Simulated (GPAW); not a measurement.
# MgI2 (P-3m1): G0W0 on several meshes in GPAW

Aim: the GW shift of MgI2 (P-3m1) against the k mesh.

Method: PBE and many-body steps on it, plane waves, in GPAW 26.7.0.

The database entry behind the starting cell has ideal inner coordinates that were not refined, so it need not match the best structure at ambient conditions.

## 1. The structure

Symmetry: P-3m1, No. 164, trigonal system. Conventional cell: a = 4.140 Å, b = 4.140 Å, c = 6.880 Å, α = 90.00°, β = 90.00°, γ = 120.00°. Mg has 6 I at 2.94 Å nearest. Nearest to I lie 3 Mg at 2.94 Å. Farther neighbours and most contacts between anions are not listed.

As a file:

```cif
data_structure
_symmetry_space_group_name_H-M 'P 1'
_symmetry_Int_Tables_number 1
_cell_length_a 4.1400
_cell_length_b 4.1400
_cell_length_c 6.8800
_cell_angle_alpha 90.000
_cell_angle_beta 90.000
_cell_angle_gamma 120.000
_cell_volume 102.12
loop_
_atom_site_label
_atom_site_type_symbol
_atom_site_fract_x
_atom_site_fract_y
_atom_site_fract_z
_atom_site_occupancy
Mg1 Mg 0.00000 0.00000 0.00000 1
I2 I 0.33333 0.66667 0.25000 1
I3 I 0.66667 0.33333 0.75000 1
```

The cell and positions come from the Crystallography Open Database and are kept as given unless a step says otherwise. Spin-orbit coupling is left out unless a step names it.

## 2. Empty states on the mesh, 3×3×2 mesh, 479 bands

This step: GPAW 26.7.0; DFT, PBE, plane waves, PAW.

The sums over transitions need many empty states on a uniform mesh; this step solves for them.

run.py reads:

```python
import json
import numpy as np
from gpaw.mpi import world
from gpaw import GPAW

calc = GPAW('gs.gpw').fixed_density(kpts={'size': (3, 3, 2), 'gamma': True},
    parallel={'domain': 1, 'band': 1},
    txt='nscf.txt')
calc.diagonalize_full_hamiltonian(nbands=479)
calc.write('full.gpw', mode='all')
res = {}
kpts = calc.get_ibz_k_points()
res['kpts'] = kpts
res['eigenvalues'] = [calc.get_eigenvalues(kpt=k) for k in range(len(kpts))]
res['n_electrons'] = calc.get_number_of_electrons()

if world.rank == 0:
    with open('result.json', 'w') as f:
        json.dump(res, f, default=lambda x: x.tolist())
```

Started as:

```bash
$ mpirun -n 4 gpaw python run.py
```

Numbers of over 12 decimals in the logs are rounded to 6 here.

The program printed:

```text
Diagonalizing LCAO Hamiltonian
Converting LCAO to pw mode
convergence criteria:
- Maximum integral of absolute [eigenst]ate change: 4e-08 eV^2 / valence electron
maximum number of iterations: 100

SCF iterations
|iter     |     time |      energy | eigst |  dens |
|iter:   1|  |             | +0.71 |       |
|iter:   2|  |             | -0.22 |       |
|iter:   3|  |             | -1.30 |       |
[...]
|iter:   7|  |             | -5.60 |       |
|iter:   8|  |             | -6.88 |       |
|iter:   9|  |             | -7.59c|       |
SCF steps: 9
  __  _  _
 | _ |_)|_||  |
 |__||  | ||/\| - 26.7.0

Input parameters:
  mode=PW(ecut=450.000000),
  convergence={'density': 1e-06, 'bands': -3},
  gpts=array([21, 21, 35]),
  kpts=MonkhorstPack(size=(3, 3, 2), gamma=True),
  maxiter=100,
  nbands=19,
  occupations=Occupations(name='fermi-dirac', width=0.001, fixmagmom=False),
  parallel={'domain': 1, 'band': 1},
  xc=XC(name='PBE')
Matrix size: 2237x2237
# Writing to full.gpw (mode='all')
  [... matrices ...]

timing:  # [seconds]
  Total: 20.607  # ━━━━━━━━━━━━━━━━━━━━━━━━━━━━━━━━━━━━━━━━━━━━━━━━━━━━━━━━━━
```

Run time: 24 s. Hardware: 4 MPI ranks of Arm Neoverse V2, shared host; peak memory 1.9 GiB.

This step gave:

* gap: 3.655 eV
* k of the valence top: 0, 0, 0
* k of the conduction bottom: 0, 0, 0
* least direct gap: 3.655 eV
* k points computed: 6
* lowest point of the top converged band, above the valence top: 152.2651 eV

On this mesh the gap is 3.655 eV.

## 3. 3×3×2

Now the one-shot GW correction: screening in the RPA, then the self-energy of the levels asked for.

This step: G0W0 on PBE, plane waves, PAW.

run.py reads:

```python
import json
import numpy as np
from gpaw.mpi import world
from gpaw.response.g0w0 import G0W0

gw = G0W0('full.gpw',
    filename='gw',
    kpts=[0],
    bands=(10, 14),
    ecut=48,
    nbands=77,
    integrate_gamma='WS',
    ppa=True)
gw.calculate()
res = {mode: {k: v for k, v in r.items() if k != 'sigma_eskwn'}
       for mode, r in gw.all_results.items()}

if world.rank == 0:
    with open('result.json', 'w') as f:
        json.dump(res, f, default=lambda x: x.tolist())
```

Started as:

```bash
$ mpirun -n 4 gpaw python run.py
```

The program printed:

```text
Using integrator: PointIntegrator
FrequencyGridDescriptor(from 0.000+0.000j to 0.000+27.211j eV, 2 points)
Nonperiodic BCs:  [False False False]
Using integrator: PointIntegrator
FrequencyGridDescriptor(from 0.000+0.000j to 0.000+27.211j eV, 2 points)
Nonperiodic BCs:  [False False False]
  ___  _ _ _
 |   || | | |
 | | || | | |
 |__ ||_____|
 |___|

BZ k-points: Symmetries present (total): 12

  [... matrices ...]
18 k-points: 3 x 3 x 2 Monkhorst-Pack grid + [0.000000,0.000000,1/4]
6 k-points in the irreducible part of the Brillouin zone
       k-points in crystal coordinates                weights
   0:     0.00000000    0.00000000    0.00000000          1/18
   1:     0.00000000    0.00000000    0.50000000          1/18
   2:     0.33333333    0.00000000    0.00000000          6/18
   3:     0.33333333    0.00000000    0.50000000          6/18
   4:     0.33333333    0.33333333    0.00000000          2/18
   5:     0.33333333    0.33333333    0.50000000          2/18

Distributing spins, k-points and bands (1 x 1 x 4) over 4 processes
Number of blocks: 1

Quasi particle states:
k-points (IBZ indices): [0]
Band range: (10, 14)
  [... matrices ...]
Computational parameters:
Plane wave cut-off: 48 eV
Number of bands: 77
Coulomb cutoff: None
Broadening: 0.1 eV

fxc modes: GW
Kernel: RPA
Using Godby-Needs plasmon-pole approximation:
  Fitting energy: i*E0, E0 = 1.000 Hartree
Summing all q:

Calculating screened Coulomb potential
No Coulomb truncation
FrequencyGridDescriptor(from 0.000+0.000j to 0.000+27.211j eV, 2 points)
Removing empty qpoint cache files...

Calculating chi0 body with:
    Ground state adapter containing:
    Number of spins: 1
    Number of kpoints: 18
    Number of irreducible kpoints: 6
    Number of completely occupied states: 12
    Number of partially occupied states: 12
    Occupied states memory: 2.826233 M / cpu

    Linear response parametrization:
    q_c: [0.0, 0.0, 0.0]
    Number of frequency points: 2
    Planewave cutoff: 48.0
    Number of bands: 77
    Number of planewaves: 85
    Broadening (eta): 1e-06
    comm.size: 4
    kncomm.size: 4
    blockcomm.size: 1

    Memory estimate of potentially large arrays:
        chi0_wGG: 0.220490 M / cpu
Integrating chi0 body.

Symmetries of q_c:
    Direct symmetries (Uq -> q): 12
    Indirect symmetries (TUq -> q): 0
In total 12 allowed symmetries.

  [... matrices ...]
6 groups of equivalent kpoints. 66.666667% reduction.

Integral kind: response function
Integrating chi0 head and wings.

Symmetries of q_c:
    Direct symmetries (Uq -> q): 12
    Indirect symmetries (TUq -> q): 0
In total 12 allowed symmetries.

  [... matrices ...]
6 groups of equivalent kpoints. 66.666667% reduction.

Integral kind: response function wings

Calculating chi0 body with:
    Ground state adapter containing:
    Number of spins: 1
    Number of kpoints: 18
    Number of irreducible kpoints: 6
    Number of completely occupied states: 12
    Number of partially occupied states: 12
    Occupied states memory: 2.826233 M / cpu

[... the further q-points ...]

Results:
f:      Occupation numbers
eps:     KS-eigenvalues [eV]
vxc:     KS vxc [eV]
exx:     Exact exchange [eV]
sigma:   Self-energies [eV]
dsigma:  Self-energy derivatives
Z:       Renormalization factors
qp:      QP-energies [eV]

k-point 0 (0): (0.000, 0.000, 0.000)                GW
band       f     eps     vxc     exx   sigma  dsigma       Z      qp
                                                                   GW
  10   1.000   2.475 -15.056 -17.872   2.093  -0.233   0.811   1.887
  11   1.000   2.475 -15.056 -17.872   2.093  -0.233   0.811   1.888
  12   0.000   6.130 -11.361  -7.125  -3.229  -0.207   0.828   6.964
  13   0.000   7.354  -9.582  -5.351  -3.389  -0.208   0.828   8.050
```

It took 8.1 s on 4 MPI ranks; peak memory 1.1 GiB; 32 s of CPU time.

This step gave:

| Property | Result |
| --- | --- |
| G0W0 gap on the points computed | 5.076 eV |
| least direct G0W0 gap on the computed points | 5.076 eV |
| Z at the valence top | 0.8114 |
| Z at the conduction bottom | 0.8282 |
| starting gap on the mesh | 3.655 eV |
| k of the valence top | 0, 0, 0 |
| k of the conduction bottom | 0, 0, 0 |

The gap on the mesh goes from 3.66 eV to 5.08 eV, a correction of +1.42 eV.

## 4. Empty states on the mesh, 3×3×4 mesh, 87 bands

This step: DFT, PBE, plane waves, PAW.

run.py reads:

```python
import json
import numpy as np
from gpaw.mpi import world
from gpaw import GPAW

calc = GPAW('gs.gpw').fixed_density(kpts={'size': (3, 3, 4), 'gamma': True},
    nbands=101,
    convergence={'bands': 87},
    txt='nscf.txt')
calc.write('full.gpw', mode='all')
res = {}
kpts = calc.get_ibz_k_points()
res['kpts'] = kpts
res['eigenvalues'] = [calc.get_eigenvalues(kpt=k) for k in range(len(kpts))]
res['n_electrons'] = calc.get_number_of_electrons()

if world.rank == 0:
    with open('result.json', 'w') as f:
        json.dump(res, f, default=lambda x: x.tolist())
```

Started as:

```bash
$ mpirun -n 4 gpaw python run.py
```

The program printed:

```text
Diagonalizing LCAO Hamiltonian
Converting LCAO to pw mode
convergence criteria:
- Maximum integral of absolute [eigenst]ate change: 4e-08 eV^2 / valence electron
maximum number of iterations: 100

SCF iterations
|iter     |     time |      energy | eigst |  dens |
|iter:   1|  |             | +3.98 |       |
|iter:   2|  |             | +2.76 |       |
|iter:   3|  |             | +1.67 |       |
[...]
|iter:  12|  |             | -6.39 |       |
|iter:  13|  |             | -7.12 |       |
|iter:  14|  |             | -7.56c|       |
SCF steps: 14
  __  _  _
 | _ |_)|_||  |
 |__||  | ||/\| - 26.7.0

Input parameters:
  mode=PW(ecut=450.000000),
  convergence={'bands': 87},
  gpts=array([21, 21, 35]),
  kpts=MonkhorstPack(size=(3, 3, 4), gamma=True),
  maxiter=100,
  nbands=101,
  occupations=Occupations(name='fermi-dirac', width=0.001, fixmagmom=False),
  parallel={},
  xc=XC(name='PBE')
# Writing to full.gpw (mode='all')
  [... matrices ...]

timing:  # [seconds]
  Total: 0.050  # ━━━━━━━━━━━━━━━━━━━━━━━━━━━━━━━━━━━━━━━━━━━━━━━━━━━━━━━━━━━
```

Run time: 17 s. Hardware: 4 MPI ranks; peak memory 0.68 GiB; 66 s of CPU time.

Numbers from this step:

```yaml
gap: 3.655 eV
k_of_the_valence_top: 0, 0, 0
k_of_the_conduction_bottom: 0, 0, 0
least_direct_gap: 3.655 eV
k_points_computed: 10
lowest_point_of_the_top_converged_band_above_the_valence_top: 42.23 eV
```

On this mesh the gap is 3.655 eV.

## 5. 3×3×4

This step: G0W0 on PBE, plane waves, PAW.

run.py reads:

```python
import json
import numpy as np
from gpaw.mpi import world
from gpaw.response.g0w0 import G0W0

gw = G0W0('full.gpw',
    filename='gw',
    kpts=[0],
    bands=(10, 14),
    ecut=48,
    nbands=77,
    integrate_gamma='WS',
    ppa=True)
gw.calculate()
res = {mode: {k: v for k, v in r.items() if k != 'sigma_eskwn'}
       for mode, r in gw.all_results.items()}

if world.rank == 0:
    with open('result.json', 'w') as f:
        json.dump(res, f, default=lambda x: x.tolist())
```

Started as:

```bash
$ mpirun -n 4 gpaw python run.py
```

The program printed:

```text
Using integrator: PointIntegrator
FrequencyGridDescriptor(from 0.000+0.000j to 0.000+27.211j eV, 2 points)
Nonperiodic BCs:  [False False False]
Using integrator: PointIntegrator
FrequencyGridDescriptor(from 0.000+0.000j to 0.000+27.211j eV, 2 points)
Nonperiodic BCs:  [False False False]
  ___  _ _ _
 |   || | | |
 | | || | | |
 |__ ||_____|
 |___|

BZ k-points: Symmetries present (total): 12

  [... matrices ...]
36 k-points: 3 x 3 x 4 Monkhorst-Pack grid + [0.000000,0.000000,1/8]
10 k-points in the irreducible part of the Brillouin zone
       k-points in crystal coordinates                weights
   0:     0.00000000    0.00000000    0.00000000          1/36
   1:     0.00000000    0.00000000    0.25000000          2/36
   2:     0.00000000    0.00000000    0.50000000          1/36
[...]
8:     0.33333333    0.33333333    0.25000000          4/36
   9:     0.33333333    0.33333333    0.50000000          2/36

Distributing spins, k-points and bands (1 x 1 x 4) over 4 processes
Number of blocks: 1

Quasi particle states:
k-points (IBZ indices): [0]
Band range: (10, 14)
  [... matrices ...]
Computational parameters:
Plane wave cut-off: 48 eV
Number of bands: 77
Coulomb cutoff: None
Broadening: 0.1 eV

fxc modes: GW
Kernel: RPA
Using Godby-Needs plasmon-pole approximation:
  Fitting energy: i*E0, E0 = 1.000 Hartree
Summing all q:

Calculating screened Coulomb potential
No Coulomb truncation
FrequencyGridDescriptor(from 0.000+0.000j to 0.000+27.211j eV, 2 points)
Removing empty qpoint cache files...

Calculating chi0 body with:
    Ground state adapter containing:
    Number of spins: 1
    Number of kpoints: 36
    Number of irreducible kpoints: 10
    Number of completely occupied states: 12
    Number of partially occupied states: 12
    Occupied states memory: 2.826233 M / cpu

    Linear response parametrization:
    q_c: [0.0, 0.0, 0.0]
    Number of frequency points: 2
    Planewave cutoff: 48.0
    Number of bands: 77
    Number of planewaves: 85
    Broadening (eta): 1e-06
    comm.size: 4
    kncomm.size: 4
    blockcomm.size: 1

    Memory estimate of potentially large arrays:
        chi0_wGG: 0.220490 M / cpu
Integrating chi0 body.

Symmetries of q_c:
    Direct symmetries (Uq -> q): 12
    Indirect symmetries (TUq -> q): 0
In total 12 allowed symmetries.

  [... matrices ...]
10 groups of equivalent kpoints. 72.222222% reduction.

Integral kind: response function
Integrating chi0 head and wings.

Symmetries of q_c:
    Direct symmetries (Uq -> q): 12
    Indirect symmetries (TUq -> q): 0
In total 12 allowed symmetries.

  [... matrices ...]
10 groups of equivalent kpoints. 72.222222% reduction.

Integral kind: response function wings

Calculating chi0 body with:
    Ground state adapter containing:
    Number of spins: 1
    Number of kpoints: 36
    Number of irreducible kpoints: 10
    Number of completely occupied states: 12
    Number of partially occupied states: 12
    Occupied states memory: 2.826233 M / cpu

[... the further q-points ...]

Results:
f:      Occupation numbers
eps:     KS-eigenvalues [eV]
vxc:     KS vxc [eV]
exx:     Exact exchange [eV]
sigma:   Self-energies [eV]
dsigma:  Self-energy derivatives
Z:       Renormalization factors
qp:      QP-energies [eV]

k-point 0 (0): (0.000, 0.000, 0.000)                GW
band       f     eps     vxc     exx   sigma  dsigma       Z      qp
                                                                   GW
  10   1.000   2.475 -15.056 -17.873   2.081  -0.231   0.812   1.876
  11   1.000   2.475 -15.056 -17.873   2.081  -0.231   0.812   1.877
  12   0.000   6.130 -11.361  -7.162  -3.186  -0.206   0.829   6.970
  13   0.000   7.354  -9.582  -5.353  -3.375  -0.208   0.828   8.061
```

Run time: 17 s. Hardware: 4 MPI ranks; peak memory 1 GiB.

This step gave:

```yaml
g0w0_gap_on_the_points_computed: 5.093 eV
least_direct_g0w0_gap_on_the_computed_points: 5.093 eV
z_at_the_valence_top: 0.8121
z_at_the_conduction_bottom: 0.8294
starting_gap_on_the_mesh: 3.655 eV
k_of_the_valence_top: 0, 0, 0
k_of_the_conduction_bottom: 0, 0, 0
```

Against G0W0 in GPAW (3×3×2 mesh, 77 bands, screening to 48 eV, Godby-Needs plasmon pole), the gap moves by +0.017 eV.

## 6. The runs together

Times are wall times on 4 MPI ranks of Arm Neoverse V2, shared host, good to a factor of about two.

| run | mesh | bands | screening cutoff (eV) | DFT gap (eV) | gap on the mesh (eV) | direct (eV) | time |
| --- | --- | --- | --- | --- | --- | --- | --- |
| 3×3×2 | 3×3×2 | 77 | 48 | 3.655 | 5.076 | 5.076 | 8.1 s |
| 3×3×4 | 3×3×4 | 77 | 48 | 3.655 | 5.093 | 5.093 | 17 s |

## 7. What came out

| Item | Value |
| --- | --- |
| 3×3×2 | 5.076 eV |
| 3×3×4 | 5.093 eV |
| known limits | not at the basis limit; no spin-orbit coupling; coarse k mesh |

3×3×4: +0.017 eV against 3×3×2. Bands and cutoff are finite, so the gap is not at the basis limit. The miss can reach some tenths of an eV and take either sign; the mesh is an error of its own. These stock PAW sets were not made for GW; the filled d or f shell of I lies in the frozen core, which bears on start and correction. In the G0W0 runs levels were corrected at 1 k point alone, so a gap called «on the mesh» is the least over those, and an edge elsewhere would be missed. A denser mesh or path gives a starting gap of 3.51 eV: the GW mesh misses a band edge, so its gaps are not the fundamental one. The 3×3×2 mesh is coarse for this cell, which bears on the long-range parts of exchange and screening. The many-body steps are scalar-relativistic: spin-orbit coupling is not in them.

[Paths, hosts, dates, memory and timing lines, banners, echoed tables and standing remarks are left out of the program output.]

[Logs are printed without paths, hosts, clocks, repeated set-up lines and the standing remarks that a program may print on its own settings, such as how far it seeks lower states.]

[Runs of the session that timed out or met a known fault of the program may be left out.]

[Hosts, paths, dates, database ids (printed as entryN), source tags and the programs' standing remarks are cut or masked in the printed files.]
